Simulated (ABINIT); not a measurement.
## CsBr (Pm-3m): G0W0 with and without spin-orbit coupling

Is the spin-orbit change of the gap of CsBr (Pm-3m) the same in DFT and in GW?

Main program and level: ABINIT 10.8.3; PBE and many-body steps on it, plane waves.

Report form: the programs' logs are mostly left out.

The database entry behind the starting cell differs from later determinations by our own check (0.1 to 0.3 % short, probably kX units), so it need not match the best structure at ambient conditions.

### 1. The starting structure

Symmetry: Pm-3m, No. 221, cubic system. Conventional cell: a = 4.286 Å, b = 4.286 Å, c = 4.286 Å, α = 90.00°, β = 90.00°, γ = 90.00°. Cs has 8 Br at 3.71 Å nearest. Nearest to Br lie 8 Cs at 3.71 Å. Farther neighbours and most contacts between anions are not listed.

The cell and positions come from the Crystallography Open Database and are kept as given unless a step says otherwise. Spin-orbit coupling is left out unless a step names it.

### 2. Empty states on the mesh, 2×2×2 mesh, 50 bands

This step: ABINIT 10.8.3; DFT, PBE, plane waves, norm-conserving pseudopotentials.

The sums over transitions need many empty states on a uniform mesh; this step solves for them.

File run.abi:

```
acell 3*1.0 Angstrom
rprim 
  4.286000000000 0.000000000000 0.000000000000
  0.000000000000 4.286000000000 0.000000000000
  0.000000000000 0.000000000000 4.286000000000
ntypat 2
znucl 55 35
natom 2
typat 1 2
xred 
  0.000000000000 0.000000000000 0.000000000000
  0.500000000000 0.500000000000 0.500000000000
pp_dirpath "pseudos"
pseudos "Cs.upf, Br.upf"
ecut 19
ngkpt 2 2 2
nshiftk 1
shiftk 0 0 0
kptopt 1
chksymbreak 0
iscf -2
irdden 1
istwfk *1
nband 50
nbdbuf 4
tolwfr 1e-09
nstep 60
prtvol 0
indata_prefix "in"
outdata_prefix "out"
tmpdata_prefix "tmp"
```

Command:

```sh
OMP_NUM_THREADS=1 mpirun -n 4 abinit run.abi > log
```

It took 3.8 s on 4 MPI ranks of Arm Neoverse V2, shared host; peak memory 0.24 GiB; 15 s of CPU time.

This step gave:

| Property | Result |
| --- | --- |
| gap | 4.527 eV |
| k of the valence top | 0, 0, 0 |
| k of the conduction bottom | 0, 0, 0 |
| least direct gap | 4.527 eV |
| k points computed | 4 |
| lowest point of the top converged band, above the valence top | 29.24 eV |

On this mesh the gap is 4.527 eV.

The density comes from a self-consistent run that is not shown.

### 3. Screening, 2×2×2 mesh, 46 bands, screening to 98 eV

The RPA dielectric matrix is built and inverted for each q.

This step: RPA screening on PBE, plane waves, norm-conserving pseudopotentials.

run.abi, as its differences from that of step 2:

```diff
@@ -20,10 +20,11 @@
 chksymbreak 0
-iscf -2
-irdden 1
 istwfk *1
-nband 50
-nbdbuf 4
-tolwfr 1e-09
-nstep 60
-prtvol 0
+occopt 1
+irdwfk 1
+optdriver 3
+nband 46
+ecuteps 3.6
+inclvkb 0
+awtr 1
+symchi 1
 indata_prefix "in"
```

Elapsed: 2.5 s, on 4 MPI ranks; peak memory 0.09 GiB.

This step gave:

```yaml
eps_infinity_with_local_fields_on_this_mesh_along_the_program_s_q_direction: 3.203
the_same_without_local_fields: 3.741
plasma_frequency: 16.74 eV
plane_waves_in_the_screening_matrix: 171
```

Local fields lower ε∞ by 14 %. On a Γ-centred mesh this coarse the value itself is usually too large, while a short band sum pulls it down.

### 4. Scalar-relativistic

The self-energy is evaluated for the states that the input lists, and the levels follow from it, in one-shot runs by the linearised quasiparticle equation.

This step: G0W0 on PBE, plane waves, norm-conserving pseudopotentials.

run.abi, as its differences from that of step 3:

```diff
@@ -23,8 +23,15 @@
 irdwfk 1
-optdriver 3
+optdriver 4
 nband 46
+gwcalctyp 0
+ecutsigx 19
+symsigma 1
+nkptgw 1
+kptgw 
+  0.0000000000 0.0000000000 0.0000000000
+bdgw 
+  6 11
 ecuteps 3.6
-inclvkb 0
-awtr 1
-symchi 1
+irdscr 1
+ppmodel 1
 indata_prefix "in"
```

It took 2.6 s on 4 MPI ranks; peak memory 0.1 GiB.

Numbers from this step:

```
G0W0 gap on the points computed              : 6.302 eV
starting gap on the mesh                     : 4.527 eV
k of the valence top                         : 0, 0, 0
k of the conduction bottom                   : 0, 0, 0
Z at the valence top                         : 0.819
Z at the conduction bottom                   : 0.851
least direct G0W0 gap on the computed points : 6.302 eV
```

The gap on the mesh goes from 4.53 eV to 6.30 eV, a correction of +1.78 eV.

### 5. Empty states on the mesh, 2×2×2 mesh, 100 bands

This step: DFT, PBE with spin-orbit coupling, plane waves, norm-conserving pseudopotentials.

run.abi, as its differences from that of step 4:

```diff
@@ -15,2 +15,3 @@
 ecut 19
+nspinor 2
 ngkpt 2 2 2
@@ -20,18 +21,10 @@
 chksymbreak 0
+iscf -2
+irdden 1
 istwfk *1
-occopt 1
-irdwfk 1
-optdriver 4
-nband 46
-gwcalctyp 0
-ecutsigx 19
-symsigma 1
-nkptgw 1
-kptgw 
-  0.0000000000 0.0000000000 0.0000000000
-bdgw 
-  6 11
-ecuteps 3.6
-irdscr 1
-ppmodel 1
+nband 100
+nbdbuf 8
+tolwfr 1e-09
+nstep 60
+prtvol 0
 indata_prefix "in"
```

Wall time 18 s (4 MPI ranks); peak memory 0.29 GiB; 71 s of CPU time.

This step gave:

```yaml
gap: 4.346 eV
k_of_the_valence_top: 0, 0, 0
k_of_the_conduction_bottom: 0, 0, 0
least_direct_gap: 4.346 eV
k_points_computed: 4
lowest_point_of_the_top_converged_band_above_the_valence_top: 29.05 eV
```

On this mesh the gap is 4.346 eV.

The density comes from a self-consistent run that is not shown, made with spin-orbit coupling and fully relativistic files.

### 6. Screening, 2×2×2 mesh, 92 bands, screening to 98 eV

This step: RPA screening on PBE with spin-orbit coupling, plane waves, norm-conserving pseudopotentials.

run.abi, as its differences from that of step 5:

```diff
@@ -21,10 +21,11 @@
 chksymbreak 0
-iscf -2
-irdden 1
 istwfk *1
-nband 100
-nbdbuf 8
-tolwfr 1e-09
-nstep 60
-prtvol 0
+occopt 1
+irdwfk 1
+optdriver 3
+nband 92
+ecuteps 3.6
+inclvkb 0
+awtr 1
+symchi 1
 indata_prefix "in"
```

The job ended after 5.4 s (4 MPI ranks; peak memory 0.54 GiB; 21 s of CPU time).

This step gave:

* ε∞ with local fields, on this mesh, along the program's q direction: 3.223
* the same without local fields: 3.762
* plasma frequency: 16.74 eV
* plane waves in the screening matrix: 171

### 7. With spin-orbit coupling

This step: G0W0 on PBE with spin-orbit coupling, plane waves, norm-conserving pseudopotentials.

run.abi, as its differences from that of step 6:

```diff
@@ -24,8 +24,15 @@
 irdwfk 1
-optdriver 3
+optdriver 4
 nband 92
+gwcalctyp 0
+ecutsigx 19
+symsigma 0
+nkptgw 1
+kptgw 
+  0.0000000000 0.0000000000 0.0000000000
+bdgw 
+  13 22
 ecuteps 3.6
-inclvkb 0
-awtr 1
-symchi 1
+irdscr 1
+ppmodel 1
 indata_prefix "in"
```

It took 7.6 s on 4 MPI ranks; peak memory 0.49 GiB; 30 s of CPU time.

Numbers from this step:

| Property | Result |
| --- | --- |
| G0W0 gap on the points computed | 6.1 eV |
| starting gap on the mesh | 4.346 eV |
| k of the valence top | 0, 0, 0 |
| k of the conduction bottom | 0, 0, 0 |
| Z at the valence top | 0.816 |
| Z at the conduction bottom | 0.851 |
| least direct G0W0 gap on the computed points | 6.1 eV |

Against G0W0 in ABINIT (2×2×2 mesh, 46 bands, screening to 98 eV, Godby-Needs plasmon pole), the gap moves by −0.202 eV.

### 8. Side by side

Times are wall times on 4 MPI ranks of Arm Neoverse V2, shared host, good to a factor of about two. A run's time includes the screening step that it read.

| run | mesh | bands | screening cutoff (eV) | DFT gap (eV) | gap on the mesh (eV) | direct (eV) | ε∞ used | time |
| --- | --- | --- | --- | --- | --- | --- | --- | --- |
| scalar-relativistic | 2×2×2 | 46 | 98 | 4.527 | 6.302 | 6.302 | 3.20 | 5.1 s |
| with spin-orbit coupling | 2×2×2 | 92 | 98 | 4.346 | 6.100 | 6.100 | 3.22 | 13 s |

### 9. Results

```
scalar-relativistic      : 6.302 eV
with spin-orbit coupling : 6.100 eV
known limits             : not at the basis limit; screening head approximate; no spin-orbit coupling in some runs; coarse k mesh
```

What this shows: With spin-orbit coupling: −0.202 eV against scalar-relativistic, −0.180 eV of it in the start. Bands and cutoff are finite, so the gap is not at the basis limit. The miss can reach some tenths of an eV and take either sign; the mesh is an error of its own. In the G0W0 runs levels were corrected at 1 k point alone, so a gap called «on the mesh» is the least over those, and an edge elsewhere would be missed. The 2×2×2 mesh is coarse for this cell, which bears on the long-range parts of exchange and screening. The long-wavelength limit of the screening leaves out the non-local commutator, which shifts ε∞.

[Paths, hosts, dates, memory and timing lines, banners, echoed tables and standing remarks are left out of the program output.]

[Logs are printed without paths, hosts, clocks, repeated set-up lines and the standing remarks that a program may print on its own settings, such as how far it seeks lower states.]

[Runs of the session that timed out or met a known fault of the program may be left out.]

[Hosts, paths, dates, database ids (printed as entryN), source tags and the programs' standing remarks are cut or masked in the printed files.]

[G0W0 gaps are taken among the corrected bands and points alone; a level outside them can change the order at an edge.]

[Where the unnamed code stands beside ABINIT at settings called matched, ABINIT's density can come from a denser mesh and the files from another edition; pairs whose starting gaps differed by over 0.03 eV were left out, so agreement reads better than it is.]
